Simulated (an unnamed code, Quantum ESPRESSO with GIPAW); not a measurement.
# Shieldings and field gradients in Rb2SnCl6, part 2 of 2

The task is to compute the NMR parameters of Rb2SnCl6 site by site.

Quantum ESPRESSO with GIPAW; PBEsol.

So far. Step 3 (GIPAW: job nmr): Sn and Rb sit on cubic site symmetry, where the tensor must be isotropic. An axis of order three or more runs through Cl, so two principal values coincide and the skew is ±1. In this run the largest span is that of Cl (site symmetry 4mm), with principal values 255.9, 255.9 and 876.1 ppm.

## Step 4: Quadrupolar couplings

Level of this step: DFT, PBEsol, plane-wave PAW, default files, scalar-relativistic, field gradients (unnamed code).

35Cl has a quadrupole moment, which couples to the field gradient and broadens the lines. The gradient is a property of the ground-state density and needs no response; it is taken from a second code that counts the whole PAW charge. C_Q = eQV_zz/h, with Q = -0.08112 barn for 35Cl.

This step: DFT, PBEsol, plane-wave PAW, default files (PAW set soft_2), scalar-relativistic, field gradients (unnamed code), on the same atoms.

input.yaml

```yaml
crystal:
  lattice:
    - [0.0, 5.0495, 5.0495]
    - [5.0495, 0.0, 5.0495]
    - [5.0495, 5.0495, 0.0]
  atoms:
    - { symbol: Sn, position: [0.0, 0.0, 0.0] }
    - { symbol: Rb, position: [0.75, 0.75, 0.75] }
    - { symbol: Rb, position: [0.25, 0.25, 0.25] }
    - { symbol: Cl, position: [0.7574835181, 0.7574835181, 0.2425164819] }
    - { symbol: Cl, position: [0.2425164819, 0.2425164819, 0.7574835181] }
    - { symbol: Cl, position: [0.7574835181, 0.2425164819, 0.7574835181] }
    - { symbol: Cl, position: [0.2425164819, 0.7574835181, 0.7574835181] }
    - { symbol: Cl, position: [0.2425164819, 0.7574835181, 0.2425164819] }
    - { symbol: Cl, position: [0.7574835181, 0.2425164819, 0.2425164819] }
kpoints:
  mp_grid: { grid: [5, 5, 5] }
scf:
  occupations: { method: fixed }
hamiltonian:
  xc: pbesol
  pseudopotentials: { kind: paw, frozen_core: stored }
output:
  forces: false
  stress: false
  efg: { quadrupole_moments_barn: { Rb: 0.1335, Cl: -0.08112 } }
  write_density: true
  write_potential: true
  elf: true
  volumetric_format: npy
```

The run is started by

```
$ dft run input.yaml --threads 4 --pin off --max-ram 8192MiB --backend cpu --events-out ev --progress --plain --runs-dir out
```

Output:

```text
[... set-up, SCF cycles and energies left out ...]
--- PAW observables at the nuclei: V_zz in 10²¹ V/m², potentials from the cell's mean, atoms counted from 1 ---
  atom   1  Sn V_zz =    -0.000000   η = 0.0000   by run symmetry: forbidden
  atom   2  Rb V_zz =    -0.000000   η = 0.0000   by run symmetry: forbidden   C_q = -0.0000 MHz
  atom   3  Rb V_zz =    -0.000000   η = 0.0000   by run symmetry: forbidden   C_q = -0.0000 MHz
  atom   4  Cl V_zz =   +16.221984   η = 0.0000   by run symmetry: allowed   C_q = -31.8190 MHz
  atom   5  Cl V_zz =   +16.221984   η = 0.0000   by run symmetry: allowed   C_q = -31.8190 MHz
  atom   6  Cl V_zz =   +16.221984   η = 0.0000   by run symmetry: allowed   C_q = -31.8190 MHz
  atom   7  Cl V_zz =   +16.221984   η = 0.0000   by run symmetry: allowed   C_q = -31.8190 MHz
  atom   8  Cl V_zz =   +16.221984   η = 0.0000   by run symmetry: allowed   C_q = -31.8190 MHz
  atom   9  Cl V_zz =   +16.221984   η = 0.0000   by run symmetry: allowed   C_q = -31.8190 MHz
--- Band table (eV; the first three rows and the last of 10) ---
  k-point 0: bands = ["-21.8725", "-21.8670", "-18.0973", "-18.0973", "-17.9337", "-17.9337", "-17.9337", "-11.7215", "-10.8591", "-10.8591", "-10.8591", "-10.3565", "-10.3565", "-6.0552", "-6.0552", "-6.0552", "-5.9944", "-5.9944", "-5.9944", "-4.0661", "-0.9223", "-0.9223", "-0.9223", "0.3847", "0.3847", "0.3847", "1.5210", "1.5210", "1.5210", "1.6259", "1.6259", "1.7933", "1.7933", "1.7933", "2.2623", "2.2623", "2.2623", "4.6637", "7.8510", "8.5937", "8.5937", "8.5937", "9.0978", "9.0978", "9.2661", "10.0827"]
  k-point 1: bands = ["-21.8719", "-21.8675", "-18.0973", "-18.0973", "-17.9337", "-17.9337", "-17.9337", "-11.6936", "-10.9103", "-10.8419", "-10.8419", "-10.3809", "-10.3809", "-6.0422", "-6.0422", "-6.0233", "-5.9919", "-5.9919", "-5.9780", "-3.9735", "-1.0294", "-0.8106", "-0.8106", "0.3599", "0.4437", "0.4437", "1.3962", "1.3962", "1.4699", "1.4699", "1.4736", "1.5766", "1.7989", "1.7989", "2.1501", "2.1501", "2.1914", "4.9765", "8.2248", "8.5550", "8.9548", "8.9548", "9.3722", "9.3722", "9.5210", "10.3397"]
  k-point 2: bands = ["-21.8704", "-21.8687", "-18.0974", "-18.0974", "-17.9337", "-17.9337", "-17.9337", "-11.6401", "-11.0008", "-10.8095", "-10.8095", "-10.4246", "-10.4246", "-6.0146", "-6.0146", "-5.9944", "-5.9944", "-5.9692", "-5.9542", "-3.8106", "-1.2058", "-0.5833", "-0.5833", "0.3735", "0.5792", "0.5792", "0.9669", "1.1108", "1.1108", "1.1949", "1.1949", "1.7110", "1.7920", "1.7920", "2.0272", "2.0272", "2.0325", "5.4611", "8.3989", "9.0557", "9.6216", "9.6216", "9.6827", "9.9731", "9.9731", "10.7658"]
  k-point 9: bands = ["-21.8700", "-21.8691", "-18.0975", "-18.0973", "-17.9337", "-17.9337", "-17.9337", "-11.6093", "-10.9373", "-10.8779", "-10.8429", "-10.4827", "-10.3956", "-5.9948", "-5.9854", "-5.9827", "-5.9706", "-5.9658", "-5.9646", "-3.7064", "-0.9348", "-0.7564", "-0.6002", "0.2697", "0.4807", "0.8008", "0.8693", "1.0090", "1.1944", "1.2572", "1.3518", "1.4930", "1.6085", "1.6109", "1.6568", "1.8942", "2.0587", "5.7425", "9.1181", "9.5528", "9.7207", "9.8732", "10.2795", "10.3743", "10.5556", "10.8055"]

[the lines on potentials at the nuclei are left out]
```

It took 2.3 s on 4 threads of Arm Neoverse V1, shared host; peak memory 0.64 GiB; 8.4 s of CPU time.

The coupling of 35Cl on Cl (spin 3/2, C_Q -31.82 MHz) is strong: ν_Q = 3C_Q/[2I(2I−1)] reaches 41 % of the Zeeman splitting at 9.4 T. Second-order theory fails there; such lines are recorded static at high field, or by NQR.

## Step 5: From shieldings to shifts

Covalently bonded atoms count as neighbours within 1.18 times the sum of their radii. Otherwise a cation's neighbours lie within 1.2 times its shortest bond (1.3 for large cations, each anion's radius taken off where they differ), and an anion's are the cations that count it.

| site | atom no. | atoms in cell | surroundings | bonds (Å) | σ_iso (ppm) | C_Q (MHz) | η_Q |
| --- | --- | --- | --- | --- | --- | --- | --- |
| Sn | 1 | 1 | SnCl6 | 2.449 | 2806 | - | - |
| Rb | 2 | 2 | RbCl12 | 3.571 | 3179 | 0.00 | 0.00 |
| Cl | 4 | 6 | bound to SnRb4 | 2.45 to 3.57 | 462.6 | -31.8 | 0.00 |

## Step 6: What the settings change

Each row names what was changed: another mesh tests the sampling of the zone.

Changes of σ_iso (ppm) against the run above (PBEsol, cutoffs 55 and 330 Ry, mesh 5×5×5). A run is marked as doubtful where the f-sum miss passes 0.015 electrons, or that much for each three atoms in larger cells (with Tl, Pb, Hg, Bi or Sn a third of that, or a mesh spacing over 0.26 Å⁻¹), or where the susceptibility is unphysically large.

| run | f-sum miss | Sn | Rb | Cl |
| --- | --- | --- | --- | --- |
| mesh 6×6×6 | 7.0e-4 | +0.2 | +0.0 | +0.1 |
| mesh 3×3×3 (marked) | 0.048 | -13.6 | -2.1 | -10.8 |

The largest move is -13.6 ppm, on Sn, from mesh 3×3×3.

## Step 7: Outcome

| Quantity | Value |
| --- | --- |
| 119Sn shielding without shape term | 2806 ppm |
| 35Cl shielding without shape term | 462.6 ppm |
| 35Cl size of C_Q | 31.82 MHz |
| 87Rb shielding without shape term | 3179 ppm |

In words: 119Sn has one site (SnCl6), with isotropic shielding 2806 ppm (shape term left out). A shift needs a reference, δ = σ_ref − σ, fixed on measured compounds; for 119Sn of this kind at this level too few were at hand, or they scattered too widely about a line, so none is given. Going to mesh 6×6×6 changes no isotropic shielding by more than 0.16 ppm, so the main run is converged in that respect. A higher cutoff was not carried through on these files. Spin-orbit coupling is missing, which matters for Sn and for the light atoms bound to such centres. The scalar-relativistic files are used with non-relativistic response operators, which weighs most on the heavy atoms' own shieldings. This build of gipaw.x prints that it is not audited and that its numbers are no references by themselves. It also reports spline_ps as false although the input sets it; why was not traced. The field gradients use PAW files made for PBE. Without spin-orbit coupling, gradients at and beside the heavy atoms are unsure.

[Banner, clock, file and message-heading lines were taken out of the pw.x and gipaw.x logs.]

[Logs are printed without paths, hosts, clocks, repeated set-up lines and the standing remarks that a program may print on its own settings, such as how far it seeks lower states.]

[Hosts, paths, dates, database ids (printed as entryN), source tags and the programs' standing remarks are cut or masked in the printed files.]

[Where no reference line passes its bar on scatter, no shift is given, so a measured shift of this compound may stand uncompared.]

[This study's Quantum ESPRESSO runs used a patched development version (8.0dev).]
